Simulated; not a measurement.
## C (Diamond): electron mobility, MRTA against temperature, fitted and tested on a withheld row

System: C (Diamond), 2 C in the cell, space group Fd-3m. Cell as run: a = 2.522, b = 2.522, c = 2.522 Å, angles 60.0, 60.0, 60.0°, 2 atoms. From the study “Electron mobility of C (Diamond) from the Boltzmann equation”.

Method: DFT r2SCAN, scalar-relativistic, plane waves, PAW. Settings shared by all rows: cutoff 500 eV, 8×8×8 k-mesh, fixed occupations, mobility mesh 32, 2×2×2 supercell, PAW set soft 2. Impurities, carrier–carrier scattering and the bands' shift with temperature are left out. Semilocal functionals usually give gaps that are too small, and light masses that are too light along with them. The cell is held at the given size, where this functional leaves a pressure of -2.4 GPa; gaps, masses and elastic constants belong to that cell. Without spin–orbit coupling the valence top is threefold; the coupling would split off one band and change the heavy-hole masses.

The table, with one value held back:

```csv
temperature (K),"electron mobility, MRTA (cm²/Vs)"
150,8037
200,4501
300,?
400,936
500,522
```

Q: What electron mobility, MRTA should the row at temperature = 300 K hold? Fit a suitable law to the other rows.

**Law.** Phonon-limited mobilities often follow a power of the temperature over a limited range, a straight line of ln μ against ln T. Only rows from 200 K up are used. In symbols, ln μ = c0 + c1 ln T, with electron mobility, MRTA in cm²/Vs.

**Fit.** Least squares on 3 rows: the means are 5.8348 for ln T and 7.17047 for ln μ; the sums about the means are Sxx = 0.456635 and Sxy = -1.06434. So c1 = Sxy/Sxx = -2.3308 and c0 = 7.17047 − c1 × 5.8348 = 20.77.

```
temperature (K)    ln T    ln μ  computed     fit  computed − fit
            200  5.2983  8.4121      4501  4540.2           -39.2
            400  5.9915  6.8416       936   902.4            33.6
            500  6.2146  6.2577       522   536.5           -14.5
```

The exponent is c1 = -2.33, so μ goes as T^-2.3 over this range.

**Prediction.** At temperature = 300 K, ln T = 5.7038, the fit gives ln μ = 7.4756, so the law predicts 1764.4 cm²/Vs. The computed value is 1891 cm²/Vs, 126.6 above the prediction (7.2 % of it). The row lies between fitted rows, so this is an interpolation.

Cost of the run (finite-displacement phonons and carrier mobility, r2SCAN, C, 2 atoms in the unit cell, k-mesh 8×8×8, cutoff 500 eV, supercell 2×2×2): 7.9 s of wall time on 1 × NVIDIA GB200 (shared by up to 2 runs) with 16 threads of Arm Neoverse V2, shared host.

[Launcher and loader lines and one remark on files are left out of these logs.]

[Logs are printed without paths, hosts, clocks, repeated set-up lines and the standing remarks that a program may print on its own settings, such as how far it seeks lower states.]

[Hosts, paths, dates, database ids (printed as entryN), source tags and the programs' standing remarks are cut or masked in the printed files.]
